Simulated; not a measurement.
# Charge state +2 of V_O in MgO (Fm-3m)

One charge state (+2) of a vacancy in MgO (Fm-3m), run in a cell of 54 host atoms with 1 O taken out.

Calculated with an electronic-structure code; plane-wave PAW DFT, r2SCAN; relaxation and single points of a defect supercell at fixed charge in a uniform background.

## (1) The structure

The cell holds 53 atoms: 27 Mg and 26 O. Cell: a = 9.059 Å, b = 9.059 Å, c = 9.059 Å, α = 60.0°, β = 60.0°, γ = 60.0°. It derives from MgO (space group Fm-3m). Nearest the centre at fractional (0.500, 0.500, 0.500): Mg46 at 2.14 Å, Mg50 at 2.14 Å, Mg34 at 2.14 Å, Mg28 at 2.14 Å, Mg44 at 2.14 Å, Mg32 at 2.14 Å, O29 at 3.02 Å, O12 at 3.02 Å. The cell carries charge +2.

Coordinates:

```xyz
53
Lattice="0.0000 6.4059 6.4059 6.4059 0.0000 6.4059 6.4059 6.4059 0.0000" Properties=species:S:1:pos:R:3 pbc="T T T"
Mg    0.0000    0.0000    0.0000
O     2.1353    2.1353    2.1353
Mg    2.1353    2.1353    0.0000
O     4.2706    4.2706    2.1353
Mg    4.2706    4.2706    0.0000
O     6.4059    6.4059    2.1353
Mg    2.1353    0.0000    2.1353
O     4.2706    2.1353    4.2706
Mg    4.2706    2.1353    2.1353
O     6.4059    4.2706    4.2706
Mg    6.4059    4.2706    2.1353
O     8.5412    6.4059    4.2706
Mg    4.2706    0.0000    4.2706
O     6.4059    2.1353    6.4059
Mg    6.4059    2.1353    4.2706
O     8.5412    4.2706    6.4059
Mg    8.5412    4.2706    4.2706
O    10.6765    6.4059    6.4059
Mg    0.0000    2.1353    2.1353
O     2.1353    4.2706    4.2706
Mg    2.1353    4.2706    2.1353
O     4.2706    6.4059    4.2706
Mg    4.2706    6.4059    2.1353
O     6.4059    8.5412    4.2706
Mg    2.1353    2.1353    4.2706
O     4.2706    4.2706    6.4059
Mg    4.2706    4.2706    4.2706
Mg    6.4059    6.4059    4.2706
O     8.5412    8.5412    6.4059
Mg    4.2706    2.1353    6.4059
O     6.4059    4.2706    8.5412
Mg    6.4059    4.2706    6.4059
O     8.5412    6.4059    8.5412
Mg    8.5412    6.4059    6.4059
O    10.6765    8.5412    8.5412
Mg    0.0000    4.2706    4.2706
O     2.1353    6.4059    6.4059
Mg    2.1353    6.4059    4.2706
O     4.2706    8.5412    6.4059
Mg    4.2706    8.5412    4.2706
O     6.4059   10.6765    6.4059
Mg    2.1353    4.2706    6.4059
O     4.2706    6.4059    8.5412
Mg    4.2706    6.4059    6.4059
O     6.4059    8.5412    8.5412
Mg    6.4059    8.5412    6.4059
O     8.5412   10.6765    8.5412
Mg    4.2706    4.2706    8.5412
O     6.4059    6.4059   10.6765
Mg    6.4059    6.4059    8.5412
O     8.5412    8.5412   10.6765
Mg    8.5412    8.5412    8.5412
O    10.6765   10.6765   10.6765
```

Screening for the image-charge correction: ε∞ = 3.24, ε0 = 10.37, from a response run on this crystal (DFPT, PBEsol) at that run's own cell.

The relaxed host is scaled by +1.5 % along all axes; the dielectric constants are those of the unstrained host.

The cell's shortest repeat is 9.1 Å.

## (2) Relaxing the atoms, r2SCAN

Random displacements of about 0.05 Å break the site symmetry at the start, so that the relaxation can reach a distorted minimum if there is one. Forces are taken at one point at (¼, ¼, ¼). The cell holds 2 electrons fewer than the neutral one, with a uniform background that keeps it neutral on the whole.

File qp2.relax/input.yaml:

```yaml
crystal:
  lattice:
    - [0.0, 2.13530385, 2.13530385]
    - [2.13530385, 0.0, 2.13530385]
    - [2.13530385, 2.13530385, 0.0]
  atoms:
    - { symbol: Mg, position: [0.0, 0.0, 0.0] }
    - { symbol: O, position: [0.5, 0.5, 0.5] }
  supercell: [3, 3, 3]
  defects: [{ vacancy: 27 }]
total_charge: 2
basis:
  ecutwfc: 500
  xc_grid: 2
hamiltonian:
  xc: r2scan
  pseudopotentials: { kind: paw, paw: { folder: soft_1 } }
kpoints:
  mp_grid: { grid: [1, 1, 1], shift: [0.25, 0.25, 0.25] }
scf:
  occupations: { method: fixed }
  max_iter: 60
output:
  forces: true
  charged_corrections: { epsilon: 3.24, static_epsilon: 10.37 }
relax:
  f_tol: 0.02
  max_steps: 80
  random_displacement: { amplitude: 0.05, seed: 775 }
checkpoint:
  write: "../qp2.relax.run"
  compress: false
  write_wavefunctions: true
  write_every: 100000
```

Run with:

```
> dft run input.yaml --threads 4 --pin off --max-ram 7536MiB --backend cpu --events-out ev --progress --plain --runs-dir out
```

Numbers of over 12 decimals in the logs are rounded to 6 here.

What it wrote:

```text
[... repeated set-up lines and file paths are left out, and long positions are rounded to six places ...]
Engine: dft, aarch64-unknown-linux-gnu
Pseudopotentials: kind: paw
Pseudopotential: Mg, paw, valence charge 10, recommended cutoff 500 eV (meta_gga), soft_1/Mg.paw
Pseudopotential: O, paw, valence charge 6, recommended cutoff 500 eV (meta_gga), soft_1/O.paw
Functional definition: r2SCAN
  parameter k0 = 0.174
  parameter k1 = 0.065
  parameter a1 = 4.9479
  exchange = r2scan_x(k0 = k0, k1 = k1, a1 = a1)
  correlation = r2scan_c
Crystal: 53 atoms, lattice volume = 525.742 Å³
Basis set: ecut = 500 eV, 13371 PW (Γ), exchange–correlation on 144×144×144 points (8 copies of the dense FFT grid, shifted against one another)
Bands: 265, of which v1, the nominal top of the filled ones, is band 212 counted from 1 (211 counted from 0)
Symmetry: 1 space group operations
k-points: 1
Non-local potential: Mg, projectors of the file, l = 0: 3, l = 1: 2, l = 2: 1
Non-local potential: O, projectors of the file, l = 0: 2, l = 1: 2, l = 2: 1
PAW form: soft (Blöchl's): semilocal exchange-correlation on the pseudo side does not see the compensation charge
PAW frozen core: Mg, regenerated for the run's functional (the file was generated under x = pbe(κ = 0.804, μ = 0.219515), c = pbe(β = 0.066725))
PAW frozen core: O, regenerated for the run's functional (the file was generated under x = pbe(κ = 0.804, μ = 0.219515), c = pbe(β = 0.066725))
PAW one-centre angular grid: Mg, 302 points (default); XC on 224 Gauss nodes
PAW one-centre angular grid: O, 302 points (default); XC on 160 Gauss nodes
Initial density: superposition of atomic densities (chi_scale 0.1, normalization cell, long waves kept (reshape's long-wave potential 0.33 eV rms))
Initial wavefunctions: pseudopotential atomic-orbital guess
Functional: x = r2scan, c = r2scan; τ floored in thin density (d = 2e-4 eV/Å³)
SCF iter   1: F=—  HF=-66887.535859 eV  |F-HF|=—  |Δ(HF+E_count)|=         —  Δρ=8.84e-2  dr2=2.32e1  dr2_τ=1.50e0  ethr=3.10e-3  ⟨swp⟩=4.0  Hψ=761  notcnv=0  defer=51
preconditioner: auto → Resta (q_TF=auto, 2.632 Å⁻¹)  ε∞=3.1  [insulator: Δε(μ)=1.242 eV  Ē_g=16.252 eV  n_scr=168 (ndim 8)  ℏωp=23.4 eV  f_vac=0.000  ε∞_Penn≈3.1]
SCF iter   2: F=—  HF=-66892.296229 eV  |F-HF|=—  |Δ(HF+E_count)|=    4.76e0  Δρ=4.39e-2  dr2=6.76e0  dr2_τ=2.74e-1  ethr=3.10e-3  ⟨swp⟩=2.0  Hψ=473  notcnv=0  defer=49
SCF iter   3: F=—  HF=-66895.977568 eV  |F-HF|=—  |Δ(HF+E_count)|=    3.68e0  Δρ=9.69e-3  dr2=3.24e-1  dr2_τ=3.35e-2  ethr=1.59e-3  ⟨swp⟩=3.0  Hψ=409  notcnv=0  defer=51
SCF iter   4: F=—  HF=-66896.203541 eV  |F-HF|=—  |Δ(HF+E_count)|=   2.26e-1  Δρ=4.98e-3  dr2=1.27e-1  dr2_τ=1.21e-2  ethr=7.65e-5  ⟨swp⟩=2.0  Hψ=386  notcnv=0  defer=51
SCF iter   5: F=—  HF=-66896.185793 eV  |F-HF|=—  |Δ(HF+E_count)|=   1.77e-2  Δρ=1.09e-3  dr2=3.43e-3  dr2_τ=3.17e-4  ethr=3.00e-5  ⟨swp⟩=3.0  Hψ=324  notcnv=0  defer=51
SCF iter   6: F=—  HF=-66896.190879 eV  |F-HF|=—  |Δ(HF+E_count)|=   5.09e-3  Δρ=5.49e-4  dr2=1.16e-3  dr2_τ=1.40e-4  ethr=8.08e-7  ⟨swp⟩=2.0  Hψ=323  notcnv=0  defer=51
SCF iter   7: F=—  HF=-66896.191000 eV  |F-HF|=—  |Δ(HF+E_count)|=   1.21e-4  Δρ=1.04e-4  dr2=5.87e-5  dr2_τ=5.90e-6  ethr=2.74e-7  ⟨swp⟩=2.0  Hψ=323  notcnv=0  defer=51
SCF iter   8: F=-66896.191023 eV  HF=-66896.191023 eV  |F-HF|=2.45e-7  |Δ(HF+E_count)|=   2.31e-5  Δρ=3.51e-5  dr2=5.46e-6  dr2_τ=6.01e-7  ethr=2.36e-9  ⟨swp⟩=4.0  Hψ=878  notcnv=0
SCF 1 converged in 8 iterations: F = -66896.191023 eV  dr2 = 5.46e-6
  greatest PAW one-centre occupation: 1.000 electrons in one spin orbital (limit 2), on the Mg atom at site 47 (counted from 0), in its partial waves of l = 0
relax step   1: F+E_penalty+E_count = -66896.19102283 eV  Δ(F+E_penalty+E_count) = +0.000e0 eV  max|allowed force component| = 3.534e0 eV/Å  Δτ_max = 0.0000 Å  (8 SCF iters, dr2 threshold 1.00e-5 eV, accepted)
[... the SCF cycles and remarks between the steps are left out from here to the last step ...]
relax step   2: F+E_penalty+E_count = -66899.22152600 eV  Δ(F+E_penalty+E_count) = -3.031e0 eV  max|allowed force component| = 9.101e-1 eV/Å  Δτ_max = 0.1960 Å  (7 SCF iters, dr2 threshold 1.00e-4 eV, accepted)
relax step   3: F+E_penalty+E_count = -66899.71501045 eV  Δ(F+E_penalty+E_count) = -4.935e-1 eV  max|allowed force component| = 1.680e-1 eV/Å  Δτ_max = 0.0728 Å  (6 SCF iters, dr2 threshold 5.18e-5 eV, accepted)
relax step   4: F+E_penalty+E_count = -66899.72108381 eV  Δ(F+E_penalty+E_count) = -6.073e-3 eV  max|allowed force component| = 9.858e-3 eV/Å  Δτ_max = 0.0102 Å  (5 SCF iters, dr2 threshold 1.76e-6 eV, accepted)
iter 1 solved again at ethr=1.39e-10 eV; its pass at ethr=3.10e-3 eV (dr2=5.90e-7 eV) is discarded
SCF iter   1: F=—  HF=-66899.721084 eV  |F-HF|=—  |Δ(HF+E_count)|=         —  Δρ=1.10e-5  dr2=5.91e-7  dr2_τ=6.35e-8  ethr=1.39e-10  ⟨swp⟩=1.0  Hψ=645  notcnv=0  defer=48
SCF iter   2: F=—  HF=-66899.721084 eV  |F-HF|=—  |Δ(HF+E_count)|=   6.49e-8  Δρ=5.88e-6  dr2=2.04e-7  dr2_τ=8.93e-9  ethr=1.39e-10  ⟨swp⟩=2.0  Hψ=303  notcnv=0  defer=48
SCF iter   3: F=-66899.721084 eV  HF=-66899.721084 eV  |F-HF|=1.85e-8  |Δ(HF+E_count)|=   7.44e-8  Δρ=3.36e-6  dr2=5.49e-8  dr2_τ=6.06e-9  ethr=2.36e-11  ⟨swp⟩=3.0  Hψ=693  notcnv=0
SCF 5 converged in 3 iterations: F = -66899.721084 eV  dr2 = 5.49e-8
relax step   5: F+E_penalty+E_count = -66899.72108394 eV  Δ(F+E_penalty+E_count) = -1.301e-7 eV  max|allowed force component| = 1.004e-2 eV/Å  Δτ_max = 0.0000 Å  (3 SCF iters, accepted)
NSCF: frozen V_eff on 1 k-points
the band table was solved once a step of the walk had ended and its energy, with any forces and stress, was formed, with the checks that follow a solve (1110 applications of the Hamiltonian). They found nothing against the state; [...]
iter 1 solved again at ethr=1.30e-11 eV; its pass at ethr=3.10e-3 eV (dr2=5.49e-8 eV) is discarded
SCF iter   1: F=—  HF=-66899.721084 eV  |F-HF|=—  |Δ(HF+E_count)|=         —  Δρ=3.36e-6  dr2=5.50e-8  dr2_τ=6.07e-9  ethr=1.30e-11  ⟨swp⟩=1.0  Hψ=736  notcnv=0
SCF iter   2: F=-66899.721084 eV  HF=-66899.721084 eV  |F-HF|=1.51e-9  |Δ(HF+E_count)|=   1.66e-9  Δρ=1.34e-6  dr2=1.31e-8  dr2_τ=9.79e-10  ethr=1.30e-11  ⟨swp⟩=3.0  Hψ=585  notcnv=0
SCF 6 converged in 2 iterations: F = -66899.721084 eV  dr2 = 1.31e-8
NSCF: frozen V_eff on 1 k-points
the band table was solved once a step of the walk had ended and its energy, with any forces and stress, was formed, with the checks that follow a solve (782 applications of the Hamiltonian). They found nothing against the state; [...]
SCF converged after 2 iterations
Free energy (F): -66899.721084 eV
Harris-Foulkes:  -66899.721084 eV  (|F-HF|=1.51e-9)
Internal energy: -66899.721084 eV  (E = F + TS)
E sigma→0 (E₀):  -66899.721084 eV
Fermi energy:    6.981767 eV
--- Per-component energies (eV) ---
  E_band       = -8725.229722
  E_kinetic    = 6374.356715
  E_local      = -47295.567636  (includes V_loc(G=0)·N_el)
  E_nonlocal   = 6603.337551
  E_hartree    = 15898.972291
  E_xc         = -2563.767589
  E_vxc        = -3695.536561  (∫ρ·V_xc dr)
  E_paw        = -12505.307392  (= ΣΔE_a)
  E_vpaw       = -2747.736168  (= ΣTr[D̂ρ^β])
  E_aug_tail   = 0.005602  (compensation charges beyond the density's cutoff)
  E_vtau       = 237.969571  (kinetic-family band-sum trace: ∫τ·v_τ [+ j·A + Jᵃ·Aᵃ] dr)
  E_ewald      = -33410.212539
  E_core_change = -1.538087  (= ΣΔE_core)
  E_smearing   = -0.000000  (= −TS)
  E_closure    = 0.000000  (closes the sum)
  E_deformation_potential = 34.698743  (in the stress; not in F)
  Σ components = -66899.721084   (vs F -66899.721084, Δ=0.00e0)
--- Forces (eV/Å), atoms counted from 1 ---
  atom   1  Mg     0.00053357     0.00137175     0.00012041
  atom   2  O      0.00022690    -0.00091503    -0.00092441
  [... 9 atoms left out ...]
  atom  12  O     -0.00043338     0.00281446     0.00371598
  [... 3 atoms left out ...]
  atom  16  O     -0.00040932     0.00046704    -0.00080269
  [... 11 atoms left out ...]
  atom  28  Mg     0.00111470     0.00171752     0.00999235
  atom  29  O     -0.00151945    -0.00026269     0.00136519
  [... 1 atom left out ...]
  atom  31  O     -0.00005552     0.00007612    -0.00023973
  atom  32  Mg     0.00308796     0.00567939     0.00117430
  [... 1 atom left out ...]
  atom  34  Mg    -0.00774425    -0.00175678    -0.00267633
  [... 9 atoms left out ...]
  atom  44  Mg     0.00698593     0.00009945     0.00209822
  [... 1 atom left out ...]
  atom  46  Mg    -0.00308202    -0.00588382    -0.00255502
  [... 3 atoms left out ...]
  atom  50  Mg    -0.00245568    -0.00195671    -0.00712713
  [... 3 atoms left out ...]
  max |Σ_I F_I| component: 6.41e-3 eV/Å
--- Charged-cell corrections in eV (Makov–Payne, q = +2.000 e, ε = 10.370) ---
  F (periodic)     = -66899.721084  (uncorrected; the corrections below are reported, never added to it)
  E_corr1          = +0.993844  (monopole, q²α_M/2εL)
  F Makov-Payne    = -66898.727240  (F + E_corr1; no measured alignment; for a localised charge, not one spread in a band: unchecked)
  no potential alignment in this run, which stands beside a crystal: run the host's input off dft write-host-input, and read the two finished runs by dft place-levels (neither reads a slab, a wire or a sheet, whose cell leaves a vacuum)
--- Band table (eV) ---
  k-point 0: bands = ["-68.1807", "-68.1794", "-68.1788", "-68.1784", [... 257 left out ...] "20.1361", "20.1551", "20.2062", "20.2065"]
--- Relaxed structure (5 steps of the walk, 5 accepted, 0 SCFs on fresh bases) ---
  F+E_penalty+E_count = -66899.72108394 eV   max|allowed force component| = 1.004e-2 eV/Å
  atoms:
    - { symbol: Mg, position: [8.913596306366989e-5, -0.000269, 0.000258] }
    - { symbol: O, position: [0.166335, 0.165968, 0.166482] }
    [... 9 atoms left out ...]
    - { symbol: O, position: [0.173175, 0.499737, 0.827141] }
    [... 3 atoms left out ...]
    - { symbol: O, position: [0.173232, 0.826616, 0.500255] }
    [... 11 atoms left out ...]
    - { symbol: Mg, position: [0.317818, 0.317473, 0.682507] }
    - { symbol: O, position: [0.500095, 0.499777, 0.826893] }
    [... 1 atom left out ...]
    - { symbol: O, position: [0.500098, 0.826594, 0.173399] }
    - { symbol: Mg, position: [0.317878, 0.681969, 0.317986] }
    [... 1 atom left out ...]
    - { symbol: Mg, position: [0.317846, 0.682029, 0.682476] }
    [... 9 atoms left out ...]
    - { symbol: Mg, position: [0.682330, 0.317473, 0.318015] }
    [... 1 atom left out ...]
    - { symbol: Mg, position: [0.682332, 0.317516, 0.682493] }
    [... 3 atoms left out ...]
    - { symbol: Mg, position: [0.682319, 0.682015, 0.318009] }
    [... 3 atoms left out ...]
```

Wall time 65 s (4 threads of Arm Neoverse V1, shared host); peak memory 1.5 GiB; 4.1 min of CPU time.

Step by step:

```
step  energy less that of the first step (eV)  largest force component (eV/Å)
   1                                   0.0000                          3.5337
   2                                  -3.0305                          0.9101
   3                                  -3.5240                          0.1680
   4                                  -3.5301                          0.0099
   5                                  -3.5301                          0.0100
```

The atoms that moved most (Å, from the sites as typed, ahead of the random displacement, the mean shift of all atoms taken out):

```
atom      dx      dy      dz  length
Mg28   0.000   0.000  -0.200   0.200
Mg34   0.200   0.000   0.000   0.200
Mg50   0.000   0.000   0.200   0.200
Mg44  -0.200   0.000   0.000   0.200
Mg32   0.000  -0.200   0.000   0.200
Mg46   0.000   0.200   0.000   0.200
 O10   0.000   0.043   0.043   0.061
 O29  -0.043  -0.043   0.000   0.060
```

The largest force component ends at 0.0100 eV/Å, within the tolerance of 0.02 eV/Å. The energy fell by 3.53 eV, counted from the randomly displaced start.

The atoms nearest to the centre after the run:

```
atom  distance (Å)
Mg32         2.333
Mg50         2.334
Mg34         2.335
Mg44         2.335
Mg28         2.336
Mg46         2.337
 O26         2.958
 O10         2.958
 O31         2.959
 O33         2.959
 O16         2.960
 O22         2.960
 O43         2.960
 O45         2.960
 O29         2.961
 O12         2.962
```

(Part 1 of 2 ends here.)

[Logs are printed without paths, hosts, clocks, repeated set-up lines and the standing remarks that a program may print on its own settings, such as how far it seeks lower states.]

[Hosts, paths, dates, database ids (printed as entryN), source tags and the programs' standing remarks are cut or masked in the printed files.]

[A defect's name tells the site on which it was built; relaxed atoms can leave that site.]

[For some hosts the program warned that the k-mesh of the response run may be too coarse for force constants and the static dielectric constant; such warnings are not shown here.]
